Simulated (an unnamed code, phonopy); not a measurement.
# TlBr (Fm-3m): a volume series of phonon spectra, part 2 of 2

Aim: how the vibrations of TlBr shift with volume, and the expansion that follows. The starting cell is a computed one from a database.

unnamed code; DFT LDA, scalar-relativistic, plane waves, PAW.

So far, highest frequency (cm⁻¹): step 6 (lattice dynamics at this volume, V/V0 1) 114.

## (10) Phonons, V/V0 0.985

input.yaml

```yaml
crystal:
  lattice:
    - [0.0, 3.1946691336, 3.1946691336]
    - [3.1946691336, 0.0, 3.1946691336]
    - [3.1946691336, 3.1946691336, 0.0]
  atoms:
    - { symbol: Tl, position: [0.0, 0.0, 0.0] }
    - { symbol: Br, position: [0.5, 0.5, 0.5] }
kpoints:
  mp_grid: { grid: [8, 8, 8] }
hamiltonian:
  xc: lda
scf:
  occupations: { method: fixed }
output:
  eigenvalues: true
phonons:
  method: dfpt
  dielectric: true
  rigid_motions: translations
  qmesh: [4, 4, 4]
  temperatures: { t_max: 1000, t_step: 50 }
  qpath:
    path:
      - [[0.0, 0.0, 0.0], [0.5, 0.0, 0.5], [0.625, 0.25, 0.625]]
      - [[0.375, 0.375, 0.75], [0.0, 0.0, 0.0], [0.5, 0.5, 0.5], [0.5, 0.25, 0.75], [0.5, 0.0, 0.5]]
    npoints: 10
```

On the command line:

```console
> dft run input.yaml --threads 2 --pin off --max-ram 5120MiB --backend cpu --events-out ev --progress --plain --runs-dir out
```

Wall time 3.4 min (2 threads of Arm Neoverse V1, shared host); peak memory 1.1 GiB; 6.7 min of CPU time.

LO-TO term included. The phonon branches at the labelled points (cm⁻¹):

| point | branch 1 | branch 2 | branch 3 | branch 4 | branch 5 | branch 6 |
| --- | --- | --- | --- | --- | --- | --- |
| Γ | 0 | 0 | 0 | 71 | 71 | 117 |
| halfway | 11 | 11 | 58 | 73 | 73 | 98 |
| X | 12 | 12 | 16 | 68 | 71 | 71 |
| halfway | 20 | 22 | 26 | 69 | 73 | 78 |
| U | 23 | 33 | 44 | 71 | 79 | 92 |
| jump to K | 23 | 33 | 44 | 71 | 79 | 92 |
| halfway | 15 | 38 | 55 | 75 | 86 | 109 |
| Γ | 0 | 0 | 0 | 71 | 71 | 117 |
| halfway | 31 | 31 | 45 | 82 | 82 | 115 |
| L | 41 | 41 | 70 | 90 | 90 | 107 |
| halfway | 37 | 37 | 55 | 84 | 84 | 101 |
| W | 17 | 17 | 51 | 71 | 71 | 94 |
| halfway | 15 | 20 | 37 | 70 | 72 | 84 |
| X | 12 | 12 | 16 | 68 | 71 | 71 |

No mode is imaginary beyond numerical noise at the solved wavevectors. The highest zone-centre mode (no LO–TO term) moved by +5.0 % for a volume change of -1.5 %.

## (11) A cell at another volume, V/V0 1.03

The cell differs from the one that the last finished run ended in (a 4.518 → 4.586 Å, b 4.518 → 4.586 Å, c 4.518 → 4.586 Å).

input.yaml, the sections that differ from step 10:

```yaml
crystal:
  lattice:
    - [0.0, 3.2425963071, 3.2425963071]
    - [3.2425963071, 0.0, 3.2425963071]
    - [3.2425963071, 3.2425963071, 0.0]
  atoms:
    - { symbol: Tl, position: [0.0, 0.0, 0.0] }
    - { symbol: Br, position: [0.5, 0.5, 0.5] }
output:
  forces: true
  stress: true
  eigenvalues: true
# kpoints, hamiltonian, scf: as in step 10
# phonons: removed
```

Wall time 0.98 s (2 threads); peak memory 0.31 GiB.

The run ends at a pressure of -0.73 GPa.

## (12) Phonons, V/V0 1.03

input.yaml, the sections that differ from step 11:

```yaml
output:
  eigenvalues: true
phonons:
  method: dfpt
  dielectric: true
  rigid_motions: translations
  qmesh: [4, 4, 4]
  temperatures: { t_max: 1000, t_step: 50 }
  qpath:
    path:
      - [[0.0, 0.0, 0.0], [0.5, 0.0, 0.5], [0.625, 0.25, 0.625]]
      - [[0.375, 0.375, 0.75], [0.0, 0.0, 0.0], [0.5, 0.5, 0.5], [0.5, 0.25, 0.75], [0.5, 0.0, 0.5]]
    npoints: 10
# crystal, kpoints, hamiltonian, scf: as in step 11
```

Elapsed: 3.6 min, on 2 threads; peak memory 1.1 GiB.

No mode is imaginary beyond numerical noise at the solved wavevectors. The highest zone-centre mode (no LO–TO term) moved by -10.0 % for a volume change of +3.0 %.

## (13) A cell at another volume, V/V0 0.97

The cell differs from the one that the last finished run ended in (a 4.586 → 4.495 Å, b 4.586 → 4.495 Å, c 4.586 → 4.495 Å).

input.yaml, the sections that differ from step 12:

```yaml
crystal:
  lattice:
    - [0.0, 3.1783695177, 3.1783695177]
    - [3.1783695177, 0.0, 3.1783695177]
    - [3.1783695177, 3.1783695177, 0.0]
  atoms:
    - { symbol: Tl, position: [0.0, 0.0, 0.0] }
    - { symbol: Br, position: [0.5, 0.5, 0.5] }
output:
  forces: true
  stress: true
  eigenvalues: true
# kpoints, hamiltonian, scf: as in step 12
# phonons: removed
```

Wall time 0.87 s (2 threads); peak memory 0.3 GiB; 1.6 s of CPU time.

The run ends at a pressure of 0.86 GPa.

## (14) Phonons, V/V0 0.97

input.yaml, the sections that differ from step 13:

```yaml
output:
  eigenvalues: true
phonons:
  method: dfpt
  dielectric: true
  rigid_motions: translations
  qmesh: [4, 4, 4]
  temperatures: { t_max: 1000, t_step: 50 }
  qpath:
    path:
      - [[0.0, 0.0, 0.0], [0.5, 0.0, 0.5], [0.625, 0.25, 0.625]]
      - [[0.375, 0.375, 0.75], [0.0, 0.0, 0.0], [0.5, 0.5, 0.5], [0.5, 0.25, 0.75], [0.5, 0.0, 0.5]]
    npoints: 10
# crystal, kpoints, hamiltonian, scf: as in step 13
```

It took 3.3 min on 2 threads; peak memory 1.1 GiB; 6.5 min of CPU time.

No mode is imaginary beyond numerical noise at the solved wavevectors. The highest zone-centre mode (no LO–TO term) moved by +10.1 % for a volume change of -3.0 %.

## (15) Single point at a scaled cell, V/V0 1.05

The cell differs from the one that the last finished run ended in (a 4.495 → 4.615 Å, b 4.495 → 4.615 Å, c 4.495 → 4.615 Å).

input.yaml, the sections that differ from step 14:

```yaml
crystal:
  lattice:
    - [0.0, 3.2634495895, 3.2634495895]
    - [3.2634495895, 0.0, 3.2634495895]
    - [3.2634495895, 3.2634495895, 0.0]
  atoms:
    - { symbol: Tl, position: [0.0, 0.0, 0.0] }
    - { symbol: Br, position: [0.5, 0.5, 0.5] }
output:
  forces: true
  stress: true
  eigenvalues: true
# kpoints, hamiltonian, scf: as in step 14
# phonons: removed
```

Run time: 0.97 s. Hardware: 2 threads; peak memory 0.3 GiB.

The run ends at a pressure of -1.14 GPa.

## (16) Lattice dynamics at this volume, V/V0 1.05

input.yaml, the sections that differ from step 15:

```yaml
output:
  eigenvalues: true
phonons:
  method: dfpt
  dielectric: true
  rigid_motions: translations
  qmesh: [4, 4, 4]
  temperatures: { t_max: 1000, t_step: 50 }
  qpath:
    path:
      - [[0.0, 0.0, 0.0], [0.5, 0.0, 0.5], [0.625, 0.25, 0.625]]
      - [[0.375, 0.375, 0.75], [0.0, 0.0, 0.0], [0.5, 0.5, 0.5], [0.5, 0.25, 0.75], [0.5, 0.0, 0.5]]
    npoints: 10
# crystal, kpoints, hamiltonian, scf: as in step 15
```

The job ended after 3.7 min (2 threads; peak memory 1.2 GiB).

No mode is imaginary beyond numerical noise at the solved wavevectors. The highest zone-centre mode (no LO–TO term) moved by -16.7 % for a volume change of +5.0 %.

## (17) Mode Grüneisen parameters

This step: DFT LDA, scalar-relativistic, plane waves, PAW (phonopy 4.10.0).

Numbers from this step:

* share of modes with a negative Grüneisen parameter: 0.168

Mean Grüneisen, by row:

```
T (K)  heat-capacity-weighted mean  root mean square
   50                        1.182             2.766
  100                        1.357             2.725
  200                        1.401             2.713
  300                        1.409              2.71
  500                        1.413             2.709
  800                        1.414             2.709
```

Mean mode Grueneisen parameter against wavenumber:

```csv
wavenumber (cm⁻¹),mean mode Grueneisen parameter
1.9,-
5.7,-1.25
9.5,-0.371
13.3,-3.46
17.2,-3.37
21.0,-2.9
24.8,-2.58
28.6,-0.618
32.4,0.786
36.2,1.86
40.0,2.35
43.9,0.658
47.7,1.74
51.5,1.55
55.3,1.63
59.1,1.61
62.9,1.66
66.7,3.7
70.5,3.47
74.4,3.13
78.2,2.81
82.0,2.53
85.8,2.31
89.6,2.07
93.4,1.87
97.2,1.74
101.1,1.57
104.9,1.46
108.7,1.41
112.5,1.33
```

Volume series, by row:

```csv
V/V0,V (Å³/atom),pressure (GPa),E - E0 (meV/atom),gap (eV),zero-point energy (meV/atom),lowest on the path (cm⁻¹),highest at Gamma without the LO-TO term (cm⁻¹)
0.97,32.11,0.856,2.544,1.353,11.71,0,74.34
0.985,32.6,0.404,0.605,1.423,11.38,0,70.92
1,33.1,-0.009,0,1.49,11.05,0,67.52
1.015,33.6,-0.386,0.622,1.554,10.72,0,64.13
1.03,34.09,-0.731,2.355,1.615,10.39,0,60.75
1.05,34.76,-1.145,6.247,1.693,9.951,0,56.23
```

Optical frequency at Gamma without the LO-TO term, mode 4 against V/V0:

```
  V/V0  optical frequency at Gamma without the LO-TO term, mode 4 (cm⁻¹)
0.9700                                                              74.3
0.9850                                                              70.9
1.0000                                                              67.5
1.0150                                                              64.1
1.0300                                                              60.8
1.0500                                                              56.2
```

Grüneisen at points, by row:

| point | branch | frequency (cm⁻¹) | mode Grüneisen parameter |
| --- | --- | --- | --- |
| Γ | 4 | 67.5 | 3.35 |
| Γ | 6 | 114.4 | 1.24 |
| X | 1 | 14.1 | -10.55 |
| X | 3 | 20.3 | -12.62 |
| X | 4 | 64.2 | 4.33 |
| X | 5 | 67.1 | 3.77 |
| U | 1 | 25.8 | -5.6 |
| U | 2 | 32.7 | 1.21 |
| U | 3 | 43.6 | 0.74 |
| U | 4 | 67.3 | 4.05 |
| U | 5 | 75.3 | 2.92 |
| U | 6 | 88.5 | 2.31 |
| K | 1 | 25.8 | -5.6 |
| K | 2 | 32.7 | 1.21 |
| K | 3 | 43.6 | 0.74 |
| K | 4 | 67.3 | 4.05 |
| K | 5 | 75.3 | 2.92 |
| K | 6 | 88.5 | 2.31 |
| L | 1 | 39.2 | 2.9 |
| L | 3 | 68.1 | 1.4 |
| L | 4 | 86.8 | 2.25 |
| L | 6 | 105 | 1.49 |
| W | 1 | 20.2 | -8.49 |
| W | 3 | 49.6 | 2.1 |
| W | 4 | 67.2 | 3.96 |
| W | 6 | 91.4 | 1.92 |

## (18) Free-energy fit

This step gave:

```
volume expansion coefficient at 300 K : 107.6 1e-6/K
isothermal bulk modulus at 300 K      : 19.53 GPa
C_P at 300 K                          : 26.18 J/mol-atom/K
Grüneisen parameter at 300 K          : 1.736
```

Energy (each curve on its own zero) against volume; values in meV/atom:

```csv
volume (Å³/atom),static,F at 0 K,F at 300 K,F at 600 K
32.11,2.54,3.39,6.64,10.7
32.60,0.61,1.12,3.43,6.21
33.10,0,0.18,1.27,2.53
33.60,0.62,0.48,0.13,-0.34
34.09,2.35,1.88,-0.08,-2.46
34.76,6.25,5.33,0.98,-4.22
```

Phonopy-qha, vinet fit of F(V) at each temperature; no electronic free energy. Qha vinet, by row:

```csv
T (K),fitted volume (Å³/atom),alpha_V (1e-6/K),B_T (GPa),C_P (J/mol-atom/K),Grueneisen
75,33.3,62,24.47,22.46,1.375
100,33.36,70.68,23.89,23.7,1.456
125,33.42,76.58,23.31,24.34,1.505
150,33.49,81.42,22.74,24.74,1.543
175,33.56,85.84,22.18,25.04,1.577
200,33.63,90.1,21.63,25.29,1.609
225,33.71,94.35,21.09,25.52,1.641
250,33.79,98.66,20.56,25.73,1.672
275,33.87,103.1,20.04,25.95,1.704
300,33.96,107.6,19.53,26.18,1.736
325,34.06,112.2,19.04,26.41,1.768
350,34.15,117,18.56,26.66,1.8
375,34.26,121.9,18.1,26.93,1.833
400,34.36,126.9,17.65,27.21,1.866
```

Table of volume expansion coefficient, phonopy-qha, Vinet by temperature:

```
temperature (K)  volume expansion coefficient, phonopy-qha, Vinet (1e-6/K)
             75                                                         62
            100                                                       70.7
            125                                                       76.6
            150                                                       81.4
            175                                                       85.8
            200                                                       90.1
            225                                                       94.3
            250                                                       98.7
            275                                                        103
            300                                                        108
            325                                                        112
            350                                                        117
            375                                                        122
            400                                                        127
```

The fit gives a volume expansion of 108 × 10⁻⁶/K at 300 K.

## (19) What came out

| Property | Result |
| --- | --- |
| volume expansion coefficient at 300 K | 107.6 1e-6/K |
| isothermal bulk modulus at 300 K | 19.53 GPa |
| C_P at 300 K | 26.18 J/mol-atom/K |
| Grüneisen parameter at 300 K | 1.736 |
| mean mode Grüneisen parameter at 300 K | 1.41 |

In words: Near room temperature TlBr expands by 108 × 10⁻⁶/K in volume by LDA, with C_P = 26.2 J/(mol K) per mole of atoms and B_T = 19.5 GPa. The table stops at 400 K because beyond it the fitted volume comes within 1 % of the largest computed cell, where the fit loses its support. C_P at room temperature is 105 % of the classical 3R an atom. The heat-capacity-weighted Grüneisen parameter goes from 1.18 at 50 K to 1.41 at 800 K; 17 % of the modes stiffen on expansion. Weighting γ by the density of states and each mode's heat capacity at 300 K, the lowest third of the frequency range (cuts at 40 and 80 cm⁻¹) pulls the cell inward, while the rest pushes it outward. Among the labelled points γ is largest for branch 4 at X (64.2 cm⁻¹, 4.3) and most negative for branch 3 at X (20.3 cm⁻¹, -13). The PAW files were made for PBE and are used here under another functional, for which the program regenerates the frozen cores.

[Logs are printed without paths, hosts, clocks, repeated set-up lines and the standing remarks that a program may print on its own settings, such as how far it seeks lower states.]

[Hosts, paths, dates, database ids (printed as entryN), source tags and the programs' standing remarks are cut or masked in the printed files.]

[A step with changed settings may run another functional than the one named; its input shows which.]

[Of the runs on displaced cells, only some may be shown.]
